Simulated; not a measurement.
# Pb_Li (−1) in a 54-atom cell of LiF (Fm-3m)

One charge state (−1) of a substitutional impurity in LiF (Fm-3m), run in a cell of 54 host atoms with 1 Li taken out and 1 Pb put in.

Program: an electronic-structure code. Level of theory: plane-wave PAW DFT, PBEsol; relaxation and single points of a defect supercell at fixed charge in a uniform background. Results are calculated unless marked as measured.

## (1) The starting structure

The cell holds 54 atoms: 26 Li, 27 F and 1 Pb. Cell: a = 8.499 Å, b = 8.499 Å, c = 8.499 Å, α = 60.0°, β = 60.0°, γ = 60.0°. It derives from LiF (space group Fm-3m). Nearest the centre at fractional (0.667, 0.667, 0.333): Pb51 at 0.00 Å, F32 at 2.00 Å, F34 at 2.00 Å, F28 at 2.00 Å, F44 at 2.00 Å, F46 at 2.00 Å, F50 at 2.00 Å, Li35 at 2.83 Å. The cell carries charge −1.

Coordinates:

```xyz
54
Lattice="0.0000 6.0099 6.0099 6.0099 0.0000 6.0099 6.0099 6.0099 0.0000" Properties=species:S:1:pos:R:3 pbc="T T T"
Li    0.0000    0.0000    0.0000
F     2.0033    2.0033    2.0033
Li    2.0033    2.0033    0.0000
F     4.0066    4.0066    2.0033
Li    4.0066    4.0066    0.0000
F     6.0099    6.0099    2.0033
Li    2.0033    0.0000    2.0033
F     4.0066    2.0033    4.0066
Li    4.0066    2.0033    2.0033
F     6.0099    4.0066    4.0066
Li    6.0099    4.0066    2.0033
F     8.0132    6.0099    4.0066
Li    4.0066    0.0000    4.0066
F     6.0099    2.0033    6.0099
Li    6.0099    2.0033    4.0066
F     8.0132    4.0066    6.0099
Li    8.0132    4.0066    4.0066
F    10.0165    6.0099    6.0099
Li    0.0000    2.0033    2.0033
F     2.0033    4.0066    4.0066
Li    2.0033    4.0066    2.0033
F     4.0066    6.0099    4.0066
Li    4.0066    6.0099    2.0033
F     6.0099    8.0132    4.0066
Li    2.0033    2.0033    4.0066
F     4.0066    4.0066    6.0099
Li    4.0066    4.0066    4.0066
F     6.0099    6.0099    6.0099
Li    6.0099    6.0099    4.0066
F     8.0132    8.0132    6.0099
Li    4.0066    2.0033    6.0099
F     6.0099    4.0066    8.0132
Li    6.0099    4.0066    6.0099
F     8.0132    6.0099    8.0132
Li    8.0132    6.0099    6.0099
F    10.0165    8.0132    8.0132
Li    0.0000    4.0066    4.0066
F     2.0033    6.0099    6.0099
Li    2.0033    6.0099    4.0066
F     4.0066    8.0132    6.0099
Li    4.0066    8.0132    4.0066
F     6.0099   10.0165    6.0099
Li    2.0033    4.0066    6.0099
F     4.0066    6.0099    8.0132
Li    4.0066    6.0099    6.0099
F     6.0099    8.0132    8.0132
Li    6.0099    8.0132    6.0099
F     8.0132   10.0165    8.0132
Li    4.0066    4.0066    8.0132
F     6.0099    6.0099   10.0165
Pb    6.0099    6.0099    8.0132
F     8.0132    8.0132   10.0165
Li    8.0132    8.0132    8.0132
F    10.0165   10.0165   10.0165
```

Known beforehand: the electronic dielectric constant, 2.09, and the static one, 9.46, from a response run on this crystal (DFPT, PBEsol) at that run's own cell.

The cell's shortest repeat is 8.5 Å.

## (2) Geometry, PBEsol

Each atom starts 0.05 Å or so off its site in a random direction: a symmetric start keeps its symmetry, and would miss off-centre moves and Jahn–Teller distortions. Forces are taken at one point at (¼, ¼, ¼). The cell holds 1 electron more than the neutral one, with a uniform background that keeps it neutral on the whole.

Contents of qm1.relax/input.yaml:

```yaml
crystal:
  lattice:
    - [0.0, 2.00329385, 2.00329385]
    - [2.00329385, 0.0, 2.00329385]
    - [2.00329385, 2.00329385, 0.0]
  atoms:
    - { symbol: Li, position: [0.0, 0.0, 0.0] }
    - { symbol: F, position: [0.5, 0.5, 0.5] }
  supercell: [3, 3, 3]
  defects: [{ substitution: { at: 50, symbol: Pb } }]
total_charge: -1
basis:
  ecutwfc: 420
  xc_grid: 2
hamiltonian:
  xc: pbesol
  pseudopotentials: { kind: paw, paw: { folder: soft_1 }, xc_functional: pbe }
kpoints:
  mp_grid: { grid: [1, 1, 1], shift: [0.25, 0.25, 0.25] }
scf:
  occupations: { method: fixed }
  max_iter: 60
output:
  forces: true
  charged_corrections: { epsilon: 2.09, static_epsilon: 9.46 }
relax:
  f_tol: 0.02
  max_steps: 80
  random_displacement: { amplitude: 0.05, seed: 3822 }
checkpoint:
  write: "../qm1.relax.run"
  compress: false
  write_wavefunctions: true
  write_every: 100000
```

Started as:

```console
> dft run input.yaml --threads 4 --pin off --max-ram 7536MiB --backend cpu --events-out ev --progress --plain --runs-dir out
```

Numbers of over 12 decimals in the logs are rounded to 6 here.

Log:

```text
[... repeated set-up lines and file paths are left out, and long positions are rounded to six places ...]
Engine: dft, aarch64-unknown-linux-gnu
Pseudopotentials: kind: paw
Pseudopotential: Li, paw, valence charge 3, recommended cutoff 420 eV (normal), soft_1/Li.paw
Pseudopotential: F, paw, valence charge 7, recommended cutoff 420 eV (normal), soft_1/F.paw
Pseudopotential: Pb, paw, valence charge 14, recommended cutoff 420 eV (normal), soft_1/Pb.paw
Functional definition: PBEsol
  exchange = pbesol_x
  correlation = pbesol_c
Crystal: 54 atoms, lattice volume = 434.138 Å³
Basis set: ecut = 420 eV, 8441 PW (Γ), exchange–correlation on 120×120×120 points (8 copies of the dense FFT grid, shifted against one another)
Bands: 195, of which v1, the nominal top of the filled ones, is band 141 counted from 1 (140 counted from 0)
Symmetry: 1 space group operations
k-points: 1
Non-local potential: Li, projectors of the file, l = 0: 3, l = 1: 2, l = 2: 1
Non-local potential: F, projectors of the file, l = 0: 2, l = 1: 2, l = 2: 1
Non-local potential: Pb, projectors of the file, l = 0: 2, l = 1: 2, l = 2: 2, l = 3: 1
PAW form: soft (Blöchl's): semilocal exchange-correlation on the pseudo side does not see the compensation charge
PAW frozen core: F, regenerated for the run's functional, and the local potential with it (the file was generated under x = pbe(κ = 0.804, μ = 0.219515), c = pbe(β = 0.066725))
PAW frozen core: Pb, regenerated for the run's functional, and the local potential with it (the file was generated under x = pbe(κ = 0.804, μ = 0.219515), c = pbe(β = 0.066725))
PAW one-centre angular grid: Li, 110 points (default); XC on 64 Gauss nodes
PAW one-centre angular grid: F, 110 points (default); XC on 64 Gauss nodes
PAW one-centre angular grid: Pb, 590 points (default); XC on 64 Gauss nodes
Initial density: superposition of atomic densities (chi_scale 0.1, normalization cell, long waves kept (reshape's long-wave potential 0.30 eV rms))
Initial wavefunctions: pseudopotential atomic-orbital guess
Functional: x = pbesol(κ = 0.804, μ = 0.123457), c = pbesol(β = 0.046)
SCF iter   1: F=—  HF=-38705.015647 eV  |F-HF|=—  |Δ(HF+E_count)|=         —  Δρ=7.62e-2  dr2=1.93e1  ethr=3.10e-3  ⟨swp⟩=5.0  Hψ=625  notcnv=0  defer=51
preconditioner: auto → Resta (q_TF=auto, 2.539 Å⁻¹)  ε∞=3.4  [insulator: Δε(μ)=0.384 eV  Ē_g=14.907 eV  n_scr=112 (ndim 8)  ℏωp=23.0 eV  f_vac=0.000  ε∞_Penn≈3.4]
SCF iter   2: F=—  HF=-38702.385685 eV  |F-HF|=—  |Δ(HF+E_count)|=    2.63e0  Δρ=3.46e-2  dr2=2.88e0  ethr=3.10e-3  ⟨swp⟩=3.0  Hψ=301  notcnv=0  defer=47
SCF iter   3: F=—  HF=-38702.676426 eV  |F-HF|=—  |Δ(HF+E_count)|=   2.91e-1  Δρ=1.59e-2  dr2=7.23e-1  ethr=1.02e-3  ⟨swp⟩=3.0  Hψ=296  notcnv=0  defer=52
SCF iter   4: F=—  HF=-38702.742805 eV  |F-HF|=—  |Δ(HF+E_count)|=   6.64e-2  Δρ=4.12e-3  dr2=4.80e-2  ethr=2.57e-4  ⟨swp⟩=3.0  Hψ=265  notcnv=0  defer=52
SCF iter   5: F=—  HF=-38702.741947 eV  |F-HF|=—  |Δ(HF+E_count)|=   8.58e-4  Δρ=1.84e-3  dr2=1.07e-2  ethr=1.70e-5  ⟨swp⟩=3.0  Hψ=309  notcnv=0  defer=52
SCF iter   6: F=—  HF=-38702.742126 eV  |F-HF|=—  |Δ(HF+E_count)|=   1.78e-4  Δρ=5.24e-4  dr2=5.74e-4  ethr=3.81e-6  ⟨swp⟩=2.0  Hψ=265  notcnv=0  defer=52
SCF iter   7: F=—  HF=-38702.742988 eV  |F-HF|=—  |Δ(HF+E_count)|=   8.62e-4  Δρ=1.22e-4  dr2=5.70e-5  ethr=2.04e-7  ⟨swp⟩=2.0  Hψ=283  notcnv=0  defer=51
SCF iter   8: F=-38702.743032 eV  HF=-38702.743033 eV  |F-HF|=2.11e-7  |Δ(HF+E_count)|=   4.47e-5  Δρ=4.09e-5  dr2=4.99e-6  ethr=3.55e-9  ⟨swp⟩=5.0  Hψ=568  notcnv=0
SCF 1 converged in 8 iterations: F = -38702.743032 eV  dr2 = 4.99e-6
  greatest PAW one-centre occupation: 1.000 electrons in one spin orbital (limit 2), on the Li atom at site 34 (counted from 0), in its partial waves of l = 0
relax step   1: F+E_penalty+E_count = -38702.74303246 eV  Δ(F+E_penalty+E_count) = +0.000e0 eV  max|allowed force component| = 8.715e0 eV/Å  Δτ_max = 0.0000 Å  (8 SCF iters, dr2 threshold 1.00e-5 eV, accepted)
[... the SCF cycles and remarks between the steps are left out from here to the last step ...]
relax step   2: F+E_penalty+E_count = -38709.24800064 eV  Δ(F+E_penalty+E_count) = -6.505e0 eV  max|allowed force component| = 4.145e0 eV/Å  Δτ_max = 0.1949 Å  (8 SCF iters, dr2 threshold 1.00e-4 eV, accepted)
relax step   3: F+E_penalty+E_count = -38712.29741854 eV  Δ(F+E_penalty+E_count) = -3.049e0 eV  max|allowed force component| = 1.983e0 eV/Å  Δτ_max = 0.2000 Å  (6 SCF iters, dr2 threshold 1.00e-4 eV, accepted)
relax step   4: F+E_penalty+E_count = -38713.09926530 eV  Δ(F+E_penalty+E_count) = -8.018e-1 eV  max|allowed force component| = 5.253e-1 eV/Å  Δτ_max = 0.1964 Å  (5 SCF iters, dr2 threshold 1.00e-4 eV, accepted)
relax step   5: F+E_penalty+E_count = -38713.15347171 eV  Δ(F+E_penalty+E_count) = -5.421e-2 eV  max|allowed force component| = 4.090e-1 eV/Å  Δτ_max = 0.1314 Å  (6 SCF iters, dr2 threshold 1.94e-5 eV, accepted)
relax step   6: F+E_penalty+E_count = -38713.25471150 eV  Δ(F+E_penalty+E_count) = -1.012e-1 eV  max|allowed force component| = 5.777e-2 eV/Å  Δτ_max = 0.0631 Å  (6 SCF iters, dr2 threshold 1.17e-5 eV, accepted)
relax step   7: F+E_penalty+E_count = -38713.25748941 eV  Δ(F+E_penalty+E_count) = -2.778e-3 eV  max|allowed force component| = 6.465e-2 eV/Å  Δτ_max = 0.0509 Å  (7 SCF iters, accepted)
relax step   8: F+E_penalty+E_count = -38713.26299975 eV  Δ(F+E_penalty+E_count) = -5.510e-3 eV  max|allowed force component| = 3.332e-2 eV/Å  Δτ_max = 0.0359 Å  (7 SCF iters, accepted)
relax step   9: F+E_penalty+E_count = -38713.26792726 eV  Δ(F+E_penalty+E_count) = -4.928e-3 eV  max|allowed force component| = 6.010e-2 eV/Å  Δτ_max = 0.0891 Å  (8 SCF iters, accepted)
relax step  10: F+E_penalty+E_count = -38713.27191201 eV  Δ(F+E_penalty+E_count) = -3.985e-3 eV  max|allowed force component| = 5.236e-2 eV/Å  Δτ_max = 0.0210 Å  (6 SCF iters, dr2 threshold 9.59e-7 eV, accepted)
relax step  11: F+E_penalty+E_count = -38713.27769246 eV  Δ(F+E_penalty+E_count) = -5.780e-3 eV  max|allowed force component| = 1.106e-1 eV/Å  Δτ_max = 0.1209 Å  (7 SCF iters, dr2 threshold 2.08e-6 eV, accepted)
relax step  12: F+E_penalty+E_count = -38713.27858406 eV  Δ(F+E_penalty+E_count) = -8.916e-4 eV  max|allowed force component| = 2.977e-1 eV/Å  Δτ_max = 0.0451 Å  (5 SCF iters, dr2 threshold 9.28e-6 eV, accepted)
relax step  13: F+E_penalty+E_count = -38713.28200912 eV  Δ(F+E_penalty+E_count) = -3.425e-3 eV  max|allowed force component| = 8.007e-2 eV/Å  Δτ_max = 0.0583 Å  (5 SCF iters, dr2 threshold 8.86e-5 eV, accepted)
relax step  14: F+E_penalty+E_count = -38713.28777918 eV  Δ(F+E_penalty+E_count) = -5.770e-3 eV  max|allowed force component| = 9.634e-2 eV/Å  Δτ_max = 0.0426 Å  (7 SCF iters, dr2 threshold 4.64e-7 eV, accepted)
relax step  15: F+E_penalty+E_count = -38713.28950566 eV  Δ(F+E_penalty+E_count) = -1.726e-3 eV  max|allowed force component| = 1.970e-2 eV/Å  Δτ_max = 0.0249 Å  (6 SCF iters, dr2 threshold 6.71e-7 eV, accepted)
iter 1 solved again at ethr=1.28e-10 eV; its pass at ethr=3.10e-3 eV (dr2=3.60e-7 eV) is discarded
SCF iter   1: F=—  HF=-38713.289640 eV  |F-HF|=—  |Δ(HF+E_count)|=         —  Δρ=1.17e-5  dr2=3.61e-7  ethr=1.28e-10  ⟨swp⟩=1.0  Hψ=453  notcnv=0  defer=49
SCF iter   2: F=—  HF=-38713.289506 eV  |F-HF|=—  |Δ(HF+E_count)|=   1.34e-4  Δρ=3.53e-6  dr2=4.50e-8  ethr=3.55e-11  ⟨swp⟩=3.0  Hψ=570  notcnv=0
SCF iter   3: F=-38713.289506 eV  HF=-38713.289506 eV  |F-HF|=4.32e-9  |Δ(HF+E_count)|=   6.61e-9  Δρ=1.88e-6  dr2=1.69e-8  ethr=1.59e-11  ⟨swp⟩=2.0  Hψ=525  notcnv=0
SCF 16 converged in 3 iterations: F = -38713.289506 eV  dr2 = 1.69e-8
relax step  16: F+E_penalty+E_count = -38713.28950586 eV  Δ(F+E_penalty+E_count) = -2.013e-7 eV  max|allowed force component| = 1.975e-2 eV/Å  Δτ_max = 0.0000 Å  (3 SCF iters, accepted)
NSCF: frozen V_eff on 1 k-points
the band table was solved once a step of the walk had ended and its energy, with any forces and stress, was formed, with the checks that follow a solve (949 applications of the Hamiltonian). They found nothing against the state; [...]
SCF converged after 3 iterations
Free energy (F): -38713.289506 eV
Harris-Foulkes:  -38713.289506 eV  (|F-HF|=4.32e-9)
Internal energy: -38713.289506 eV  (E = F + TS)
E sigma→0 (E₀):  -38713.289506 eV
Fermi energy:    8.639374 eV
--- Per-component energies (eV) ---
  E_band       = -2934.317756
  E_kinetic    = 6143.427682
  E_local      = -18106.310163  (includes V_loc(G=0)·N_el)
  E_nonlocal   = 2175.872072
  E_hartree    = 6334.042771
  E_xc         = -2529.462156
  E_vxc        = -3142.644989  (∫ρ·V_xc dr)
  E_paw        = -16189.720612  (= ΣΔE_a)
  E_vpaw       = -2672.773647  (= ΣTr[D̂ρ^β])
  E_aug_tail   = 0.025924  (compensation charges beyond the density's cutoff)
  E_ewald      = -16542.373147
  E_core_change = 1.208122  (= ΣΔE_core)
  E_smearing   = -0.000000  (= −TS)
  E_closure    = -0.000000  (closes the sum)
  E_deformation_potential = -16.542316  (in the stress; not in F)
  Σ components = -38713.289506   (vs F -38713.289506, Δ=0.00e0)
--- Forces (eV/Å), atoms counted from 1 ---
  atom   1  Li     0.00001028     0.00054367    -0.00094626
  atom   2  F     -0.00246676     0.00139785     0.00038801
  [... 25 atoms left out ...]
  atom  28  F      0.00232887    -0.00189908     0.00004777
  [... 3 atoms left out ...]
  atom  32  F      0.00559219    -0.01051772     0.00436019
  [... 1 atom left out ...]
  atom  34  F     -0.00018570     0.00337562     0.00462677
  atom  35  Li    -0.00292385     0.00239480     0.00150961
  [... 8 atoms left out ...]
  atom  44  F     -0.00059335     0.00113281     0.00195255
  [... 1 atom left out ...]
  atom  46  F      0.00646916     0.00878181     0.00565314
  atom  47  Li     0.00317078    -0.00071530     0.00067416
  [... 2 atoms left out ...]
  atom  50  F      0.00382389     0.00565391    -0.00138281
  atom  51  Pb     0.01353652     0.01975196     0.01143342
  [... 1 atom left out ...]
  atom  53  Li    -0.00563480    -0.00519872    -0.00322776
  [... 1 atom left out ...]
  max |Σ_I F_I| component: 8.81e-5 eV/Å
--- Charged-cell corrections in eV (Makov–Payne, q = -1.000 e, ε = 9.460) ---
  F (periodic)     = -38713.289506  (uncorrected; the corrections below are reported, never added to it)
  E_corr1          = +0.290309  (monopole, q²α_M/2εL)
  F Makov-Payne    = -38712.999197  (F + E_corr1; no measured alignment; for a localised charge, not one spread in a band: unchecked)
  no potential alignment in this run, which stands beside a crystal: run the host's input off dft write-host-input, and read the two finished runs by dft place-levels (neither reads a slab, a wire or a sheet, whose cell leaves a vacuum)
--- Band table (eV) ---
  k-point 0: bands = ["-38.6737", "-38.6608", "-38.5232", "-38.5006", [... 187 left out ...] "19.4247", "19.5046", "19.6545", "19.6564"]
--- Relaxed structure (16 steps of the walk, 16 accepted, 0 SCFs on fresh bases) ---
  F+E_penalty+E_count = -38713.28950586 eV   max|allowed force component| = 1.975e-2 eV/Å
  atoms:
    - { symbol: Li, position: [0.008874, 0.008286, -0.005311] }
    - { symbol: F, position: [0.163934, 0.163032, 0.171569] }
    [... 25 atoms left out ...]
    - { symbol: F, position: [0.469998, 0.469488, 0.583745] }
    [... 3 atoms left out ...]
    - { symbol: F, position: [0.470286, 0.914037, 0.137632] }
    [... 1 atom left out ...]
    - { symbol: F, position: [0.447472, 0.864262, 0.532654] }
    - { symbol: Li, position: [0.321588, 0.671256, 0.680906] }
    [... 8 atoms left out ...]
    - { symbol: F, position: [0.915899, 0.469592, 0.137445] }
    [... 1 atom left out ...]
    - { symbol: F, position: [0.864935, 0.446694, 0.532445] }
    - { symbol: Li, position: [0.671797, 0.320869, 0.680895] }
    [... 2 atoms left out ...]
    - { symbol: F, position: [0.865013, 0.864453, 0.114967] }
    - { symbol: Pb, position: [0.650884, 0.649604, 0.318536] }
    [... 1 atom left out ...]
    - { symbol: Li, position: [0.665320, 0.664793, 0.652018] }
    [... 1 atom left out ...]
```

Run time: 55 s. Hardware: 4 threads of Arm Neoverse V1, shared host; peak memory 0.85 GiB; 3.3 min of CPU time.

Relaxation path:

```
step  energy less that of the first step (eV)  largest force component (eV/Å)
   1                                   0.0000                          8.7154
   2                                  -6.5050                          4.1448
   3                                  -9.5544                          1.9828
   4                                 -10.3562                          0.5253
   5                                 -10.4104                          0.4090
   6                                 -10.5117                          0.0578
   7                                 -10.5145                          0.0647
   8                                 -10.5200                          0.0333
   9                                 -10.5249                          0.0601
  10                                 -10.5289                          0.0524
  11                                 -10.5347                          0.1106
  12                                 -10.5356                          0.2977
  13                                 -10.5390                          0.0801
  14                                 -10.5447                          0.0963
  15                                 -10.5465                          0.0197
  16                                 -10.5465                          0.0198
```

The atoms that moved most (Å, from the sites as typed, ahead of the random displacement, the mean shift of all atoms taken out):

```
atom      dx      dy      dz  length
 F28   0.320   0.319  -0.359   0.576
 F44  -0.359   0.316   0.319   0.575
 F32   0.310  -0.357   0.312   0.567
 F50  -0.124  -0.125   0.383   0.421
 F34   0.382  -0.124  -0.125   0.420
 F46  -0.126   0.381  -0.125   0.420
Pb51  -0.192  -0.188  -0.192   0.330
 F26  -0.128  -0.127  -0.129   0.222
```

The largest force component ends at 0.0198 eV/Å, within the tolerance of 0.02 eV/Å. The energy fell by 10.55 eV, counted from the randomly displaced start.

Neighbours of Pb51 at the end:

```
atom  distance (Å)
 F44         2.286
 F28         2.286
 F32         2.286
 F46         2.574
 F34         2.579
 F50         2.580
Li49         2.741
Li33         2.741
Li45         2.744
```

[end of part 1 of 2]

[Logs are printed without paths, hosts, clocks, repeated set-up lines and the standing remarks that a program may print on its own settings, such as how far it seeks lower states.]

[Hosts, paths, dates, database ids (printed as entryN), source tags and the programs' standing remarks are cut or masked in the printed files.]

[A defect's name tells the site on which it was built; relaxed atoms can leave that site.]

[For some hosts the program warned that the k-mesh of the response run may be too coarse for force constants and the static dielectric constant; such warnings are not shown here.]
